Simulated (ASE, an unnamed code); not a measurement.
# Convergence of a linear-scaling basis for CuH2SeO5 (P-1) (72 atoms), part 2 of 2

Aim: test how closely localised support functions follow the reference on CuH2SeO5 (P-1) (72 atoms), and at what cost. A setting counts as converged where the r.m.s. difference of forces stays under 1 % of the r.m.s. force.

unnamed code; Kohn-Sham DFT, PBE+D4, PAW (set soft_2, large core), plane waves.

The cell: 8 Cu, 16 H, 8 Se and 40 O. The main run has no spin polarisation.

So far. Step 7 (Support functions medium, radius 3.64 Å): Forces differ from the reference by 1.9 meV/Å r.m.s., 0.20 % of their size, well within a tolerance of 1 %; the energy by -1.0 meV/atom. It took 2.2 times the reference's time (shared host, so rough).

## 10. The first run in detail (continued)

Electrostatic potential energy in the ab plane at fractional z = 0.845, with atoms of H and O within 0.2 Å of it. With pseudopotentials it is smooth inside the atoms' cores, unlike the true potential.

Ten even steps from '_' (-36 eV) to '@' (11 eV), each cell a mean:
```
**::::++%%@@@@@@@@@@@@@@@@%%##--..--**%%@@@@@@@@@@@@@@@@%%
**--==**%%@@@@@@@@@@@@@@@@%%##==--++##%%@@@@@@@@@@@@@@@@%%
##**--==%%@@@@@@@@@@@@@@@@@@%%##==--++@@@@@@@@@@@@@@@@@@%%
%%::____==@@@@@@@@@@@@@@@@@@@@==____..%%@@@@@@@@@@@@@@@@@@
%%::__..**@@@@@@@@@@@@@@@@@@@@++....==@@@@@@@@@@@@@@@@@@@@
%%%%##%%@@@@@@@@%%####%%%%%%%%%%##%%@@@@@@@@@@%%##%%%%%%%%
%%@@@@@@@@@@@@%%++..::##%%%%%%@@@@@@@@@@@@%%##::..==%%%%%%
@@@@@@@@@@%%++----..==%%%%%%%%@@@@@@@@@@##--==::..++%%%%%%
@@@@##**%%%%++==####%%@@@@@@@@@@%%##%%%%##==**##%%@@@@@@@@
@@==____==@@@@@@@@@@@@@@@@@@@@##..__::%%@@@@@@@@@@@@@@@@@@
%%::____++@@@@@@@@@@@@@@@@@@@@**____::%%@@@@@@@@@@@@@@@@@@
##++--++%%@@@@@@@@@@@@@@@@@@%%##====##%%@@@@@@@@@@@@@@@@%%
++::..++##@@@@@@@@@@@@@@@@%%##==::--##%%@@@@@@@@@@@@@@@@%%
**----**%%@@@@@@@@@@@@@@@@%%##++==++##%%@@@@@@@@@@@@@@@@%%
##++--==##@@@@@@@@@@@@@@@@@@%%##==--**@@@@@@@@@@@@@@@@@@%%
%%..____++@@@@@@@@@@@@@@@@@@@@==____::%%@@@@@@@@@@@@@@@@@@
%%::__..##@@@@@@@@@@@@@@@@@@@@++..__==@@@@@@@@@@@@@@@@@@@@
%%%%##%%@@@@@@@@%%####%%%%%%%%%%####@@@@@@@@@@%%##%%%%%%%%
%%@@@@@@@@@@%%%%++..::##%%%%%%@@@@@@@@@@@@%%##::..==%%%%%%
@@@@@@@@@@%%++::--..--%%@@%%@@@@@@@@@@@@##------::**%%%%%%
@@@@##**%%%%**++##%%%%@@@@@@@@@@%%##%%@@##==**%%%%@@@@@@@@
@@==____==@@@@@@@@@@@@@@@@@@@@##::__::%%@@@@@@@@@@@@@@@@@@
%%--____++@@@@@@@@@@@@@@@@@@@@**____::%%@@@@@@@@@@@@@@@@@@
##++==++%%@@@@@@@@@@@@@@@@@@%%**====##%%@@@@@@@@@@@@@@@@%%
```
Columns run along a (10.3 Å; values clipped at the 3rd and 97th percentile), rows up along b (11.0 Å). Atoms in or near the plane, at fractional coordinates: H at (0.23, 0.16), O at (0.10, 0.08), O at (0.09, 0.33), H at (0.23, 0.66), O at (0.10, 0.58), O at (0.09, 0.83), H at (0.73, 0.16), O at (0.58, 0.33), H at (0.73, 0.66), O at (0.59, 0.83).

Mean Löwdin charges: Cu +1.16, H +0.40, O -0.71, Se +2.19 e (they miss 1.0 % of the electrons, so they add up to more than the cell's charge). Within 0.4 eV of the Fermi level the largest share is Cu d (56 % of the projected weight).

## 11. Structure statistics

Bonds and neighbours are counted at the geometry of the runs.

Density 3.88 g/cm³, 10.67 Å³ an atom.

g(r), total and by pair (bins of 0.2 Å):

| r (Å) | total | O-O | O-H | O-Cu | O-Se | H-H | H-Cu |
| --- | --- | --- | --- | --- | --- | --- | --- |
| 0.90 | 1.64 | 0.00 | 6.65 | 0.00 | 0.00 | 0.00 | 0.00 |
| 1.10 | 0.34 | 0.00 | 1.36 | 0.00 | 0.00 | 0.00 | 0.00 |
| 1.30 | 0.00 | 0.00 | 0.00 | 0.00 | 0.00 | 0.00 | 0.00 |
| 1.50 | 0.19 | 0.00 | 0.00 | 0.00 | 1.16 | 0.96 | 0.00 |
| 1.70 | 1.87 | 0.00 | 1.25 | 0.00 | 10.15 | 6.25 | 0.00 |
| 1.90 | 1.01 | 0.00 | 1.06 | 6.04 | 0.00 | 0.00 | 0.00 |
| 2.10 | 0.23 | 0.00 | 0.00 | 1.84 | 0.00 | 0.00 | 0.00 |
| 2.30 | 0.17 | 0.00 | 0.00 | 1.39 | 0.00 | 0.00 | 0.00 |
| 2.50 | 0.43 | 0.12 | 0.29 | 1.24 | 0.00 | 0.00 | 3.46 |
| 2.70 | 2.04 | 3.91 | 2.10 | 0.00 | 0.00 | 0.00 | 5.14 |
| 2.90 | 1.33 | 2.23 | 1.21 | 0.00 | 0.00 | 1.16 | 2.24 |
| 3.10 | 0.87 | 1.14 | 1.30 | 0.00 | 0.80 | 0.00 | 0.71 |
| 3.30 | 1.17 | 1.59 | 1.21 | 0.00 | 0.00 | 2.38 | 1.14 |
| 3.50 | 0.88 | 0.46 | 0.98 | 1.15 | 1.52 | 0.20 | 1.58 |
| 3.70 | 0.78 | 0.63 | 0.66 | 1.47 | 1.42 | 0.00 | 0.00 |
| 3.90 | 1.01 | 0.64 | 1.81 | 0.83 | 0.70 | 0.00 | 0.00 |
| 4.10 | 1.32 | 0.86 | 1.27 | 1.79 | 2.36 | 0.00 | 1.13 |
| 4.30 | 1.01 | 0.42 | 0.41 | 1.18 | 2.91 | 1.76 | 0.00 |
| 4.50 | 0.87 | 0.53 | 0.77 | 1.90 | 1.12 | 0.72 | 0.00 |
| 4.70 | 0.82 | 1.02 | 0.87 | 0.94 | 0.18 | 0.98 | 0.85 |
| 4.90 | 0.85 | 1.06 | 0.50 | 1.15 | 0.56 | 1.50 | 0.79 |
| 5.10 | 1.28 | 1.93 | 1.12 | 0.26 | 0.92 | 1.46 | 0.46 |
| 5.30 | 1.19 | 1.38 | 1.67 | 0.71 | 0.51 | 1.36 | 0.59 |
| 5.50 | 1.28 | 1.43 | 1.25 | 1.09 | 0.54 | 1.64 | 2.14 |
| 5.70 | 0.73 | 0.91 | 0.54 | 0.09 | 1.27 | 0.89 | 1.09 |
| 5.90 | 1.03 | 0.72 | 1.48 | 1.49 | 0.96 | 0.62 | 1.71 |
| 6.10 | 0.85 | 0.76 | 0.92 | 0.75 | 1.03 | 1.68 | 0.63 |
| 6.30 | 0.94 | 1.07 | 0.73 | 1.34 | 0.53 | 0.72 | 1.99 |

Bonds by pair of elements; cutoffs follow the first minimum of g(r), held within bounds set by covalent radii, and pairs that aren't listed don't count as bonded:

| pair A-B | cutoff (Å) | bonds | mean length (Å) | spread (Å) | shortest (Å) | B about A | A about B |
| --- | --- | --- | --- | --- | --- | --- | --- |
| O-H | 1.21 | 16 | 0.982 | 0.026 | 0.936 | 0.4 | 1 |
| O-Cu | 2.32 | 34 | 1.99 | 0.088 | 1.90 | 0.85 | 4.25 |
| O-Se | 2.08 | 32 | 1.64 | 0.029 | 1.59 | 0.8 | 4 |

The cutoff for O-Cu falls short of the minimum of g(r), so counts run low and odd coordinations can be artefacts.

How many atoms have how many bonded neighbours:

| element | mean | 1 | 2 | 3 | 4 | 5 |
| --- | --- | --- | --- | --- | --- | --- |
| Cu | 4.25 | 0 | 0 | 0 | 6 | 2 |
| H | 1 | 16 | 0 | 0 | 0 | 0 |
| O | 2.05 | 6 | 26 | 8 | 0 | 0 |
| Se | 4 | 0 | 0 | 0 | 8 | 0 |

Rings of the network by King's shortest-path rule, up to 12 atoms, one path for each pair of neighbours; H, halogens, alkali and alkaline-earth atoms are left out, and the last column divides by all other atoms, bonded or not:

| ring size (atoms) | rings | per network atom |
| --- | --- | --- |
| 8 | 5 | 0.089 |

All rings counted have 8 atoms.

A closer look about O45, which bears the longest force: 13 atoms, nearest first, numbered in the order of the input, with positions taken from that point.

| atom | x | y | z | distance (Å) | bonds | Löwdin charge (e) | Fx | Fy | Fz (eV/Å) |
| --- | --- | --- | --- | --- | --- | --- | --- | --- | --- |
| O45 | 0.00 | 0.00 | 0.00 | 0.00 | 3 | -0.67 | -3.11 | -0.91 | 0.72 |
| H39 | 0.79 | 0.45 | -0.22 | 0.94 | 1 | 0.40 | 2.71 | 0.88 | -0.92 |
| H41 | 0.12 | -0.91 | 0.35 | 0.98 | 1 | 0.41 | 0.43 | -0.09 | 0.12 |
| Cu37 | -1.41 | -0.16 | -1.46 | 2.04 | 5 | 1.17 | 0.20 | 0.00 | -0.04 |
| Cu56 | -0.27 | 1.50 | 1.95 | 2.48 | 4 | 1.14 | 0.45 | -0.03 | 0.06 |
| O48 | 2.21 | 1.41 | -0.65 | 2.70 | 1 | -0.74 | -0.09 | 0.11 | 0.19 |
| O49 | -0.33 | 1.04 | -2.51 | 2.74 | 2 | -0.73 | 0.18 | -0.11 | -0.03 |
| O51 | -0.53 | -2.56 | 0.93 | 2.78 | 2 | -0.72 | 1.55 | 0.25 | 0.68 |
| O14 | -2.46 | -1.41 | -0.46 | 2.88 | 2 | -0.72 | -0.49 | 1.06 | -0.26 |
| O47 | 0.08 | -1.78 | -2.31 | 2.92 | 1 | -0.71 | 0.54 | 2.24 | 1.49 |
| O53 | -1.85 | 0.44 | 2.25 | 2.95 | 2 | -0.72 | 1.35 | -0.05 | -1.85 |
| O50 | 2.61 | -1.38 | -0.42 | 2.99 | 2 | -0.72 | 0.06 | 0.80 | -0.54 |
| O52 | 0.70 | 0.15 | 3.00 | 3.09 | 2 | -0.73 | -0.78 | -0.21 | -0.18 |

The column of bonds counts only the pairs O-H within 1.21 Å, O-Cu within 2.32 Å, O-Se within 2.08 Å; other neighbours, such as metal atoms beside each other in a compound, aren't counted, and periodic images can show an atom twice.

## 12. Outcome

- free energy per atom: -1340.8096 eV/atom
- density: 3.881 g/cm³
- pressure: 5.722 GPa
- r.m.s. force component: 0.9114 eV/Å
- wall time of the 6 DFT runs: 36 min

What this shows: Against plane waves at 750 eV, the forces differ by 1.9 meV/Å (0.21 %) with support functions medium. At 72 atoms the fastest of the runs at a preset level, support functions medium, takes 1.9 times the time of plane waves, in 40 SCF cycles against 67. Differences between support functions and plane waves include what basis error the plane-wave run still has. As the radius goes from 3.36 to 3.64 Å, the force difference goes from 2.0 to 1.9 meV/Å, while the time lies between 7 min and 8.1 min.

14 levels are partly filled, by over 2 % (on the run's k-points): no clear gap opens at this level.

What to keep in mind: The geometry starts from published positions, was displaced at random and isn't relaxed at this level: its force components are 0.91 eV/Å r.m.s. The pressure of 5.7 GPa belongs to a cell and atoms that aren't relaxed at this level.

Wall times in the study that this comes from, which may hold more runs than are used here (CuH2SeO5, 72 atoms), on shared hosts:

| program | run | level | k-mesh | cutoff | hardware | runs | wall time |
| --- | --- | --- | --- | --- | --- | --- | --- |
| ASE | building the cell | – | – | – | 1 thread of Intel Xeon at 2.80GHz (Skylake/Cascade Lake) | 1 | 1.5 s |
| unnamed code | SCF and DOS | PBE+D4 | 2×1×2 | 420 eV | 4 threads of Arm Neoverse V1 | 1 | 2 min |
| unnamed code | SCF | PBE+D4 | 2×1×2 | 750 eV | 4 threads of Arm Neoverse V1 | 1 | 3.7 min |
| unnamed code | SCF | PBE+D4, medium-accuracy support functions | 2×1×2 | 464 eV | 4 threads of Arm Neoverse V1 | 3 | 7 to 8.1 min each |
| unnamed code | SCF | PBE+D4, low-accuracy support functions | 2×1×2 | 420 eV | 4 threads of Arm Neoverse V1 | 1 | 7.3 min |

[Logs are printed without paths, hosts, clocks, repeated set-up lines and the standing remarks that a program may print on its own settings, such as how far it seeks lower states.]

[Hosts, paths, dates, database ids (printed as entryN), source tags and the programs' standing remarks are cut or masked in the printed files.]
